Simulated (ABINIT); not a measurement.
An input for ABINIT 10.8.3 (SnS2 (Berndtite-2T)):

```
acell 3*1.0 Angstrom
rprim 
  3.639000000016 -0.000000000004 0.000000000000
  -1.819500000005 3.151466444388 0.000000000000
  0.000000000000 0.000000000000 5.868000000000
ntypat 2
znucl 50 16
natom 3
typat 1 2 2
xred 
  0.000000000000 0.000000000000 0.000000000000
  0.333333333333 0.666666666667 0.250000000000
  0.666666666667 0.333333333333 0.750000000000
pp_dirpath "pseudos"
pseudos "Sn.upf, S.upf"
ecut 32
ngkpt 3 3 2
nshiftk 1
shiftk 0 0 0
kptopt 1
chksymbreak 0
istwfk *1
occopt 1
irdwfk 1
optdriver 4
nband 122
gwcalctyp 0
ecutsigx 32
symsigma 1
nkptgw 2
kptgw 
  0.0000000000 0.0000000000 0.0000000000
  0.3333333333 0.0000000000 0.5000000000
bdgw 
  11 15
  12 15
ecuteps 10
irdscr 1
ppmodel 1
indata_prefix "in"
outdata_prefix "out"
tmpdata_prefix "tmp"
```

The database entry behind the starting cell differs from later determinations by our own check (c about 0.5 % short), so it need not match the best structure at ambient conditions.

```sh
OMP_NUM_THREADS=1 mpirun -n 8 abinit run.abi > log
```

Question: How long will it take on 8 MPI ranks of Intel Xeon Platinum 8488C (Sapphire Rapids), shared host, and how much memory?

It took 32 s; on shared hardware allow 16 s to 64 s. Peak host memory was 2.5 GiB.

[Paths, hosts, dates, memory and timing lines, banners, echoed tables and standing remarks are left out of the program output.]

[Logs are printed without paths, hosts, clocks, repeated set-up lines and the standing remarks that a program may print on its own settings, such as how far it seeks lower states.]

[Runs of the session that timed out or met a known fault of the program may be left out.]

[Hosts, paths, dates, database ids (printed as entryN), source tags and the programs' standing remarks are cut or masked in the printed files.]

[G0W0 gaps are taken among the corrected bands and points alone; a level outside them can change the order at an edge.]

[Where the unnamed code stands beside ABINIT at settings called matched, ABINIT's density can come from a denser mesh and the files from another edition; pairs whose starting gaps differed by over 0.03 eV were left out, so agreement reads better than it is.]
